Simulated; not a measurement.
# N_i (6-fold void) in AlN (F-43m), charge −3

Wanted: the geometry of N_i (6-fold void) at charge −3 in AlN (F-43m), and the states that it brings. We take a cell of 54 host atoms with 1 N put in.

Method: plane-wave PAW DFT, r2SCAN; relaxation and single points of a defect supercell at fixed charge in a uniform background.

## (1) Starting point

The cell holds 55 atoms: 27 Al and 28 N. Its edges and angles: a = 9.270 Å, b = 9.270 Å, c = 9.270 Å, α = 60.0°, β = 60.0°, γ = 60.0°. It derives from AlN (space group F-43m). Nearest the centre at fractional (0.875, 0.208, 0.208): N55 at 0.00 Å, N2 at 1.81 Å, N40 at 1.81 Å, N44 at 1.81 Å, Al7 at 1.81 Å, Al3 at 1.81 Å, Al45 at 1.81 Å, Al1 at 2.84 Å. The cell carries charge −3.

Structure file:

```xyz
55
Lattice="0.0000 6.5546 6.5546 6.5546 0.0000 6.5546 6.5546 6.5546 0.0000" Properties=species:S:1:pos:R:3 pbc="T T T"
Al    0.0000    0.0000    0.0000
N     1.0924    1.0924    1.0924
Al    2.1849    2.1849    0.0000
N     3.2773    3.2773    1.0924
Al    4.3698    4.3698    0.0000
N     5.4622    5.4622    1.0924
Al    2.1849    0.0000    2.1849
N     3.2773    1.0924    3.2773
Al    4.3698    2.1849    2.1849
N     5.4622    3.2773    3.2773
Al    6.5546    4.3698    2.1849
N     7.6471    5.4622    3.2773
Al    4.3698    0.0000    4.3698
N     5.4622    1.0924    5.4622
Al    6.5546    2.1849    4.3698
N     7.6471    3.2773    5.4622
Al    8.7395    4.3698    4.3698
N     9.8320    5.4622    5.4622
Al    0.0000    2.1849    2.1849
N     1.0924    3.2773    3.2773
Al    2.1849    4.3698    2.1849
N     3.2773    5.4622    3.2773
Al    4.3698    6.5546    2.1849
N     5.4622    7.6471    3.2773
Al    2.1849    2.1849    4.3698
N     3.2773    3.2773    5.4622
Al    4.3698    4.3698    4.3698
N     5.4622    5.4622    5.4622
Al    6.5546    6.5546    4.3698
N     7.6471    7.6471    5.4622
Al    4.3698    2.1849    6.5546
N     5.4622    3.2773    7.6471
Al    6.5546    4.3698    6.5546
N     7.6471    5.4622    7.6471
Al    8.7395    6.5546    6.5546
N     9.8320    7.6471    7.6471
Al    0.0000    4.3698    4.3698
N     1.0924    5.4622    5.4622
Al    2.1849    6.5546    4.3698
N     3.2773    7.6471    5.4622
Al    4.3698    8.7395    4.3698
N     5.4622    9.8320    5.4622
Al    2.1849    4.3698    6.5546
N     3.2773    5.4622    7.6471
Al    4.3698    6.5546    6.5546
N     5.4622    7.6471    7.6471
Al    6.5546    8.7395    6.5546
N     7.6471    9.8320    7.6471
Al    4.3698    4.3698    8.7395
N     5.4622    5.4622    9.8320
Al    6.5546    6.5546    8.7395
N     7.6471    7.6471    9.8320
Al    8.7395    8.7395    8.7395
N     9.8320    9.8320    9.8320
N     2.7311    7.1009    7.1009
```

The host's dielectric constants go in as inputs: 4.64 for the electrons alone, 8.52 with the ions, computed on the host (DFPT, PBEsol, on the r2SCAN cell), and a cell off the functional's own equilibrium shifts the ionic part.

The cell's shortest repeat is 9.3 Å.

The total moment is held at 2 μB.

## (2) Relaxing the atoms, r2SCAN

Each atom starts 0.05 Å or so off its site in a random direction: a symmetric start keeps its symmetry, and would miss off-centre moves and Jahn–Teller distortions. Forces are taken at one point at (¼, ¼, ¼). The cell holds 3 electrons more than the neutral one, with a uniform background that keeps it neutral on the whole. The moment is locked at 2 μB to get this spin state; other moments, where tried, are runs of their own.

Input file qm3_M2.relax/input.yaml:

```yaml
crystal:
  lattice:
    - [0.0, 6.55463774, 6.55463774]
    - [6.55463774, 0.0, 6.55463774]
    - [6.55463774, 6.55463774, 0.0]
  atoms:
    - { symbol: Al, position: [0.0, 0.0, 0.0] }
    - { symbol: "N", position: [0.08333333, 0.08333333, 0.08333333] }
    - { symbol: Al, position: [0.0, 0.0, 0.33333333] }
    - { symbol: "N", position: [0.08333333, 0.08333333, 0.41666667] }
    - { symbol: Al, position: [0.0, 0.0, 0.66666667] }
    - { symbol: "N", position: [0.08333333, 0.08333333, 0.75] }
    - { symbol: Al, position: [0.0, 0.33333333, 0.0] }
    - { symbol: "N", position: [0.08333333, 0.41666667, 0.08333333] }
    - { symbol: Al, position: [0.0, 0.33333333, 0.33333333] }
    - { symbol: "N", position: [0.08333333, 0.41666667, 0.41666667] }
    - { symbol: Al, position: [0.0, 0.33333333, 0.66666667] }
    - { symbol: "N", position: [0.08333333, 0.41666667, 0.75] }
    - { symbol: Al, position: [0.0, 0.66666667, 0.0] }
    - { symbol: "N", position: [0.08333333, 0.75, 0.08333333] }
    - { symbol: Al, position: [0.0, 0.66666667, 0.33333333] }
    - { symbol: "N", position: [0.08333333, 0.75, 0.41666667] }
    - { symbol: Al, position: [0.0, 0.66666667, 0.66666667] }
    - { symbol: "N", position: [0.08333333, 0.75, 0.75] }
    - { symbol: Al, position: [0.33333333, 0.0, 0.0] }
    - { symbol: "N", position: [0.41666667, 0.08333333, 0.08333333] }
    - { symbol: Al, position: [0.33333333, 0.0, 0.33333333] }
    - { symbol: "N", position: [0.41666667, 0.08333333, 0.41666667] }
    - { symbol: Al, position: [0.33333333, 0.0, 0.66666667] }
    - { symbol: "N", position: [0.41666667, 0.08333333, 0.75] }
    - { symbol: Al, position: [0.33333333, 0.33333333, 0.0] }
    - { symbol: "N", position: [0.41666667, 0.41666667, 0.08333333] }
    - { symbol: Al, position: [0.33333333, 0.33333333, 0.33333333] }
    - { symbol: "N", position: [0.41666667, 0.41666667, 0.41666667] }
    - { symbol: Al, position: [0.33333333, 0.33333333, 0.66666667] }
    - { symbol: "N", position: [0.41666667, 0.41666667, 0.75] }
    - { symbol: Al, position: [0.33333333, 0.66666667, 0.0] }
    - { symbol: "N", position: [0.41666667, 0.75, 0.08333333] }
    - { symbol: Al, position: [0.33333333, 0.66666667, 0.33333333] }
    - { symbol: "N", position: [0.41666667, 0.75, 0.41666667] }
    - { symbol: Al, position: [0.33333333, 0.66666667, 0.66666667] }
    - { symbol: "N", position: [0.41666667, 0.75, 0.75] }
    - { symbol: Al, position: [0.66666667, 0.0, 0.0] }
    - { symbol: "N", position: [0.75, 0.08333333, 0.08333333] }
    - { symbol: Al, position: [0.66666667, 0.0, 0.33333333] }
    - { symbol: "N", position: [0.75, 0.08333333, 0.41666667] }
    - { symbol: Al, position: [0.66666667, 0.0, 0.66666667] }
    - { symbol: "N", position: [0.75, 0.08333333, 0.75] }
    - { symbol: Al, position: [0.66666667, 0.33333333, 0.0] }
    - { symbol: "N", position: [0.75, 0.41666667, 0.08333333] }
    - { symbol: Al, position: [0.66666667, 0.33333333, 0.33333333] }
    - { symbol: "N", position: [0.75, 0.41666667, 0.41666667] }
    - { symbol: Al, position: [0.66666667, 0.33333333, 0.66666667] }
    - { symbol: "N", position: [0.75, 0.41666667, 0.75] }
    - { symbol: Al, position: [0.66666667, 0.66666667, 0.0] }
    - { symbol: "N", position: [0.75, 0.75, 0.08333333] }
    - { symbol: Al, position: [0.66666667, 0.66666667, 0.33333333] }
    - { symbol: "N", position: [0.75, 0.75, 0.41666667] }
    - { symbol: Al, position: [0.66666667, 0.66666667, 0.66666667] }
    - { symbol: "N", position: [0.75, 0.75, 0.75] }
    - { symbol: "N", position: [0.875, 0.208333, 0.208333] }
  host:
    repeats: [3, 3, 3]
    atoms:
      - { symbol: Al, position: [0.0, 0.0, 0.0] }
      - { symbol: "N", position: [0.25, 0.25, 0.25] }
total_charge: -3
basis:
  ecutwfc: 500
  xc_grid: 2
hamiltonian:
  xc: r2scan
kpoints:
  mp_grid: { grid: [1, 1, 1], shift: [0.25, 0.25, 0.25] }
magnetization:
  spin_polarized: true
  initial_magnetization: 2
  spin_locking: { lock_magnetization: hard }
scf:
  occupations: { method: fixed }
  max_iter: 100
output:
  forces: true
  charged_corrections:
    epsilon: 4.64
    static_epsilon: 8.52
    defect_position: [0.875, 0.208333, 0.208333]
relax:
  f_tol: 0.02
  max_steps: 80
  random_displacement: { amplitude: 0.05, seed: 8676 }
checkpoint:
  write: "../qm3_M2.relax.run"
  compress: false
  write_wavefunctions: true
  write_every: 100000
```

The run is started by

```bash
$ dft run input.yaml --threads 4 --pin off --max-ram 7536MiB --backend cpu --events-out ev --progress --plain --runs-dir out
```

Numbers of over 12 decimals in the logs are rounded to 6 here.

The program printed:

```text
[... repeated set-up lines and file paths are left out, and long positions are rounded to six places ...]
Warning: This run holds its total moment fixed (magnetization.spin_locking.lock_magnetization: hard) and mixes its density by anderson or broyden (scf.mixing.algorithm, typed or taken by auto). [...]
Engine: dft, aarch64-unknown-linux-gnu
Pseudopotentials: kind: paw
Pseudopotential: Al, paw, valence charge 3, recommended cutoff 500 eV (meta_gga), Al.paw
Pseudopotential: N, paw, valence charge 5, recommended cutoff 500 eV (meta_gga), N.paw
Functional definition: r2SCAN
  parameter k0 = 0.174
  parameter k1 = 0.065
  parameter a1 = 4.9479
  exchange = r2scan_x(k0 = k0, k1 = k1, a1 = a1)
  correlation = r2scan_c
Crystal: 55 atoms, lattice volume = 563.217 Å³
Basis set: ecut = 500 eV, 14331 PW (Γ), exchange–correlation on 144×144×144 points (8 copies of the dense FFT grid, shifted against one another)
Bands: 168, of which v1, the nominal top of the filled ones, is band 112 counted from 1 (111 counted from 0)
Symmetry: 1 space group operations
k-points: 1
Non-local potential: Al, projectors of the file, l = 0: 2, l = 1: 2, l = 2: 1
Non-local potential: N, projectors of the file, l = 0: 2, l = 1: 2, l = 2: 1
PAW form: soft (Blöchl's): semilocal exchange-correlation on the pseudo side does not see the compensation charge
PAW frozen core: Al, regenerated for the run's functional (the file was generated under x = pbe(κ = 0.804, μ = 0.219515), c = pbe(β = 0.066725))
PAW frozen core: N, regenerated for the run's functional (the file was generated under x = pbe(κ = 0.804, μ = 0.219515), c = pbe(β = 0.066725))
PAW one-centre angular grid: Al, 302 points (default); XC on 160 Gauss nodes
PAW one-centre angular grid: N, 302 points (default); XC on 160 Gauss nodes
Initial density: superposition of atomic densities (chi_scale 0.1, normalization cell, long waves kept (reshape's long-wave potential 0.15 eV rms))
Starting moments: Σ|m| = 2 μB on 55 of 55 sites
Initial wavefunctions: pseudopotential atomic-orbital guess
Functional: x = r2scan, c = r2scan; τ floored in thin density (d = 2e-4 eV/Å³)
SCF iter   1: F=—  HF=-25425.841234 eV  |F-HF|=—  |Δ(HF+E_count)|=         —  Δρ=6.25e-2 (↑6.25e-2 ↓6.22e-2)  dr2=1.08e2  dr2_τ=3.75e0  dr2_m=2.75e-1  M=2.000 μB ∫|m|=2.002 μB  β_m=1.20  ethr=3.10e-3  ⟨swp⟩=5.0  Hψ=1090  notcnv=0  defer=100
preconditioner: auto → Resta (q_TF=auto, 2.340 Å⁻¹)  ε∞=3.4  [insulator: Δε(μ)=0.364 eV  Ē_g=15.222 eV  n_scr=112 (ndim 8)  ℏωp=23.4 eV  f_vac=0.000  ε∞_Penn≈3.4]
spin=Collinear: Resta preconditioning applied to the charge; magnetization (m = ρ↑ − ρ↓) channel mixes plain (no charge-response kernel on spin).
SCF iter   2: F=—  HF=-25407.508723 eV  |F-HF|=—  |Δ(HF+E_count)|=    1.83e1  Δρ=3.28e-2 (↑3.28e-2 ↓3.27e-2)  dr2=2.90e1  dr2_τ=2.87e-1  dr2_m=1.45e-2  M=2.000 μB ∫|m|=2.115 μB  β_m=1.20  ethr=3.10e-3  ⟨swp⟩=3.0  Hψ=595  notcnv=0  defer=107  κ⁻¹=1.0e0(r=1)
SCF iter   3: F=—  HF=-25405.009963 eV  |F-HF|=—  |Δ(HF+E_count)|=    2.50e0  Δρ=1.76e-2 (↑1.76e-2 ↓1.73e-2)  dr2=4.70e0  dr2_τ=5.07e-2  dr2_m=6.83e-3  M=2.000 μB ∫|m|=2.228 μB  β_m=1.20  ethr=3.10e-3  ⟨swp⟩=2.0  Hψ=532  notcnv=0  defer=104  κ⁻¹=7.7e-2(r=2)
SCF iter   4: F=—  HF=-25405.456798 eV  |F-HF|=—  |Δ(HF+E_count)|=   4.47e-1  Δρ=1.16e-2 (↑1.16e-2 ↓1.15e-2)  dr2=1.71e0  dr2_τ=2.56e-2  dr2_m=3.53e-3  M=2.000 μB ∫|m|=2.255 μB  β_m=1.20  ethr=2.10e-3  ⟨swp⟩=2.0  Hψ=302  notcnv=0  defer=106  κ⁻¹=1.7e-2(r=3)
SCF iter   5: F=—  HF=-25405.544937 eV  |F-HF|=—  |Δ(HF+E_count)|=   8.81e-2  Δρ=6.93e-3 (↑6.87e-3 ↓6.93e-3)  dr2=5.65e-1  dr2_τ=1.16e-2  dr2_m=7.69e-4  M=2.000 μB ∫|m|=2.251 μB  β_m=1.20  ethr=7.63e-4  ⟨swp⟩=2.0  Hψ=306  notcnv=0  defer=108  κ⁻¹=8.2e-3(r=4)
SCF iter   6: F=—  HF=-25405.607244 eV  |F-HF|=—  |Δ(HF+E_count)|=   6.23e-2  Δρ=1.53e-3 (↑1.21e-3 ↓1.53e-3)  dr2=3.22e-2  dr2_τ=4.27e-4  dr2_m=9.90e-4  M=2.000 μB ∫|m|=2.251 μB  β_m=1.20  ethr=2.52e-4  ⟨swp⟩=3.5  Hψ=494  notcnv=0  defer=108  κ⁻¹=6.8e-4(r=5)
SCF iter   7: F=—  HF=-25405.618415 eV  |F-HF|=—  |Δ(HF+E_count)|=   1.12e-2  Δρ=8.82e-4 (↑8.25e-4 ↓8.82e-4)  dr2=1.62e-2  dr2_τ=1.25e-4  dr2_m=8.93e-5  M=2.000 μB ∫|m|=2.238 μB  β_m=1.20  ethr=1.44e-5  ⟨swp⟩=3.0  Hψ=443  notcnv=0  defer=108  κ⁻¹=8.3e-5(r=6)
SCF iter   8: F=—  HF=-25405.620037 eV  |F-HF|=—  |Δ(HF+E_count)|=   1.62e-3  Δρ=4.93e-4 (↑4.13e-4 ↓4.93e-4)  dr2=3.37e-3  dr2_τ=3.59e-5  dr2_m=6.17e-5  M=2.000 μB ∫|m|=2.238 μB  β_m=1.20  ethr=7.24e-6  ⟨swp⟩=2.5  Hψ=411  notcnv=0  defer=108  κ⁻¹=3.6e-5(r=7)
SCF iter   9: F=—  HF=-25405.621623 eV  |F-HF|=—  |Δ(HF+E_count)|=   1.59e-3  Δρ=2.60e-4 (↑2.34e-4 ↓2.60e-4)  dr2=1.16e-3  dr2_τ=7.35e-6  dr2_m=2.37e-5  M=2.000 μB ∫|m|=2.239 μB  β_m=1.20  ethr=1.51e-6  ⟨swp⟩=2.5  Hψ=565  notcnv=0  defer=108  κ⁻¹=3.5e-6(r=8)
SCF iter  10: F=—  HF=-25405.621973 eV  |F-HF|=—  |Δ(HF+E_count)|=   3.50e-4  Δρ=1.62e-4 (↑1.38e-4 ↓1.62e-4)  dr2=4.52e-4  dr2_τ=2.51e-6  dr2_m=7.90e-6  M=2.000 μB ∫|m|=2.239 μB  β_m=1.20  ethr=5.17e-7  ⟨swp⟩=2.0  Hψ=466  notcnv=0  defer=108  κ⁻¹=5.6e-6(r=8)
[...]
relax step  12: F+E_penalty+E_count = -25413.77628557 eV  Δ(F+E_penalty+E_count) = -2.912e-3 eV  max|allowed force component| = 5.049e-2 eV/Å  Δτ_max = 0.0160 Å  (7 SCF iters, dr2 threshold 6.23e-7 eV, accepted)
relax step  13: F+E_penalty+E_count = -25413.77682359 eV  Δ(F+E_penalty+E_count) = -5.380e-4 eV  max|allowed force component| = 3.675e-2 eV/Å  Δτ_max = 0.0048 Å  (7 SCF iters, accepted)
relax step  14: F+E_penalty+E_count = -25413.77287942 eV  Δ(F+E_penalty+E_count) = +3.944e-3 eV  max|allowed force component| = 1.449e-1 eV/Å  Δτ_max = 0.0148 Å  (8 SCF iters, rejected (line search))
[...]
relax step  15: F+E_penalty+E_count = -25413.77705118 eV  Δ(F+E_penalty+E_count) = -2.276e-4 eV  max|allowed force component| = 7.810e-3 eV/Å  Δτ_max = 0.0062 Å  (8 SCF iters, accepted)
NSCF: frozen V_eff on 1 k-points
the band table was solved once a step of the walk had ended and its energy, with any forces and stress, was formed, with the checks that follow a solve (1930 applications of the Hamiltonian). They found nothing against the state; [...]
iter 1 solved again at ethr=1.96e-11 eV; its pass at ethr=3.10e-3 eV (dr2=4.39e-8 eV) is discarded
SCF iter   1: F=—  HF=-25413.777051 eV  |F-HF|=—  |Δ(HF+E_count)|=         —  Δρ=1.93e-6 (↑1.87e-6 ↓1.93e-6)  dr2=4.39e-8  dr2_τ=6.31e-10  dr2_m=4.16e-10  M=2.000 μB ∫|m|=2.205 μB  β_m=1.20  ethr=1.96e-11  ⟨swp⟩=1.0  Hψ=940  notcnv=0
SCF iter   2: F=-25413.777051 eV  HF=-25413.777051 eV  |F-HF|=1.88e-8  |Δ(HF+E_count)|=   1.72e-8  Δρ=1.41e-6 (↑1.40e-6 ↓1.41e-6)  dr2=2.42e-8  dr2_τ=3.19e-10  dr2_m=2.25e-11  M=2.000 μB ∫|m|=2.205 μB  ethr=1.96e-11  ⟨swp⟩=3.0  Hψ=653  notcnv=0
SCF 16 converged in 2 iterations: F = -25413.777051 eV  dr2 = 2.42e-8
NSCF: frozen V_eff on 1 k-points
the band table was solved once a step of the walk had ended and its energy, with any forces and stress, was formed, with the checks that follow a solve (1306 applications of the Hamiltonian). They found nothing against the state; [...]
SCF converged after 2 iterations
Stability not checked: this state was not tested for a lower state beside it, because the mixer in use, unlike msr1, does not test its closes by its own steps (another_mixer; see scf.mixing.algorithm and scf.lower_state_search)
Magnetization: 2.0000 μB (113.0000 up, 111.0000 down)
Absolute magnetization: 2.2123 μB (∫|ρ↑−ρ↓|, with the PAW one-centre terms)
Spin contamination: 0.0098 ħ² per cell (⟨S²⟩ above its minimum at these occupations)
Per-site moments (μB) at R_I (Å): [(0.000488511, 0.747759), (-0.00111353, 0.747759), (0.00178842, 0.740079), [... 52 left out ...]
Free energy (F): -25413.777051 eV
Harris-Foulkes:  -25413.777051 eV  (|F-HF|=1.88e-8)
Internal energy: -25413.777051 eV  (E = F + TS)
E sigma→0 (E₀):  -25413.777051 eV
Fermi energy:    10.504346 (↑ 10.747168, ↓ 8.575689) eV
--- Per-component energies (eV) ---
  E_band       = 375.804796
  E_kinetic    = 4546.299257
  E_local      = -6286.874560  (includes V_loc(G=0)·N_el)
  E_nonlocal   = 1523.064079
  E_hartree    = 2214.223878
  E_xc         = -2764.754444
  E_vxc        = -3352.561929  (∫ρ·V_xc dr)
  E_paw        = -16402.696277  (= ΣΔE_a)
  E_vpaw       = -662.735990  (= ΣTr[D̂ρ^β])
  E_aug_tail   = 0.000490  (compensation charges beyond the density's cutoff)
  E_vtau       = 180.165607  (kinetic-family band-sum trace: ∫τ·v_τ [+ j·A + Jᵃ·Aᵃ] dr)
  E_ewald      = -8240.588748
  E_core_change = -2.450726  (= ΣΔE_core)
  E_smearing   = -0.000000  (= −TS)
  E_closure    = -0.000000  (closes the sum)
  E_deformation_potential = -52.178222  (in the stress; not in F)
  Σ components = -25413.777051   (vs F -25413.777051, Δ=0.00e0)
--- Forces (eV/Å), atoms counted from 1 ---
  atom   1  Al    -0.00135050     0.00074586    -0.00141792
  atom   2  N     -0.00677167     0.00091331     0.00243834
  atom   3  Al     0.00734232     0.00063536    -0.00829473
  [... 3 atoms left out ...]
  atom   7  Al     0.00352129    -0.00263672    -0.00223505
  [... 30 atoms left out ...]
  atom  38  N     -0.00124171    -0.00267867    -0.00080247
  atom  39  Al     0.00015832     0.00030681    -0.00128241
  atom  40  N     -0.00109788     0.00115235     0.00473493
  [... 3 atoms left out ...]
  atom  44  N      0.00214567     0.00356977     0.00162271
  atom  45  Al    -0.00135401    -0.00032658    -0.00432299
  [... 9 atoms left out ...]
  atom  55  N     -0.00012461    -0.00583543     0.00346688
  max |Σ_I F_I| component: 3.76e-2 eV/Å
--- Charged-cell corrections in eV (Makov–Payne, q = -3.000 e, ε = 8.520) ---
  F (periodic)     = -25413.777051  (uncorrected; the corrections below are reported, never added to it)
  E_corr1          = +2.659943  (monopole, q²α_M/2εL)
  F Makov-Payne    = -25411.117108  (F + E_corr1; no measured alignment; for a localised charge, not one spread in a band: unchecked)
  no potential alignment in this run, which stands beside a crystal: run the host's input off dft write-host-input, and read the two finished runs by dft place-levels (neither reads a slab, a wire or a sheet, whose cell leaves a vacuum)
--- Band table (eV) ---
  k-point 0 ↑: bands = ["-9.0345", "-8.3387", "-7.9914", "-7.8022", [... 160 left out ...] "18.8395", "18.8533", "18.9486", "19.1078"]
  k-point 0 ↓: bands = ["-8.9420", "-8.1825", "-7.7771", "-7.7664", [... 160 left out ...] "18.9064", "18.9185", "19.1124", "19.1742"]
--- Relaxed structure (15 steps of the walk, 12 accepted, 0 SCFs on fresh bases) ---
  F+E_penalty+E_count = -25413.77705118 eV   max|allowed force component| = 7.810e-3 eV/Å
  atoms:
    - { symbol: Al, position: [0.003216, -0.004873, -0.002062] }
    - { symbol: N, position: [0.107964, 0.062933, 0.063365] }
    - { symbol: Al, position: [0.008300, 0.007867, 0.323654] }
    [... 3 atoms left out ...]
    - { symbol: Al, position: [-0.011273, 0.322554, 0.013876] }
    [... 30 atoms left out ...]
    - { symbol: N, position: [0.749997, 0.083889, 0.080780] }
    - { symbol: Al, position: [0.668155, 0.002068, 0.331954] }
    - { symbol: N, position: [0.740452, 0.074373, 0.429574] }
    [... 3 atoms left out ...]
    - { symbol: N, position: [0.729041, 0.441856, 0.063358] }
    - { symbol: Al, position: [0.674010, 0.342116, 0.323729] }
    [... 9 atoms left out ...]
    - { symbol: N, position: [0.910182, 0.244019, 0.254108] }
```

The job ended after 4.8 min (4 threads of Arm Neoverse V1, shared host; peak memory 1.8 GiB).

Relaxation path:

```
step  energy less that of the first step (eV)  largest force component (eV/Å)
   1                                   0.0000                          7.3118
   2                                  -3.7178                          5.1667
   3                                  -5.9656                          1.2925
   4                                  -6.6357                          1.7841
   5                                  -7.3106                          1.7204
   6                                  -7.8343                          0.8935
   7                                  -7.9604                          1.4460
   8                                  -7.7345                          0.8175
   9                                  -8.1241                          0.2532
  10                                  -7.8488                          0.8431
  11                                  -8.1511                          0.0998
  12                                  -8.1541                          0.0505
  13                                  -8.1546                          0.0367
  14                                  -8.1507                          0.1449
  15                                  -8.1548                          0.0078
```

Relaxation steps 8, 10, 14 were tried and not accepted.

The atoms that moved most (Å, from the sites as typed, ahead of the random displacement, the mean shift of all atoms taken out):

```
atom      dx      dy      dz  length
 N55   0.527   0.527   0.466   0.879
  N2  -0.272   0.027   0.029   0.275
 N44   0.027  -0.272   0.029   0.275
  N4  -0.020   0.231  -0.009   0.232
 N46   0.231  -0.020  -0.009   0.232
 Al9  -0.049  -0.049  -0.159   0.173
Al19  -0.120   0.048   0.065   0.145
 Al7   0.013   0.014  -0.143   0.145
```

The largest force component ends at 0.0078 eV/Å, within the tolerance of 0.02 eV/Å. The energy fell by 8.15 eV, counted from the randomly displaced start.

Neighbours of N55 at the end:

```
atom  distance (Å)
 Al3         1.794
Al45         1.794
 Al9         1.813
 Al7         1.818
 N40         2.225
  N8         2.326
  N4         2.436
 N46         2.436
  N2         2.440
 N44         2.441
```

(Continued in part 2 of 2.)

[Logs are printed without paths, hosts, clocks, repeated set-up lines and the standing remarks that a program may print on its own settings, such as how far it seeks lower states.]

[Hosts, paths, dates, database ids (printed as entryN), source tags and the programs' standing remarks are cut or masked in the printed files.]

[A defect's name tells the site on which it was built; relaxed atoms can leave that site.]

[For some hosts the program warned that the k-mesh of the response run may be too coarse for force constants and the static dielectric constant; such warnings are not shown here.]
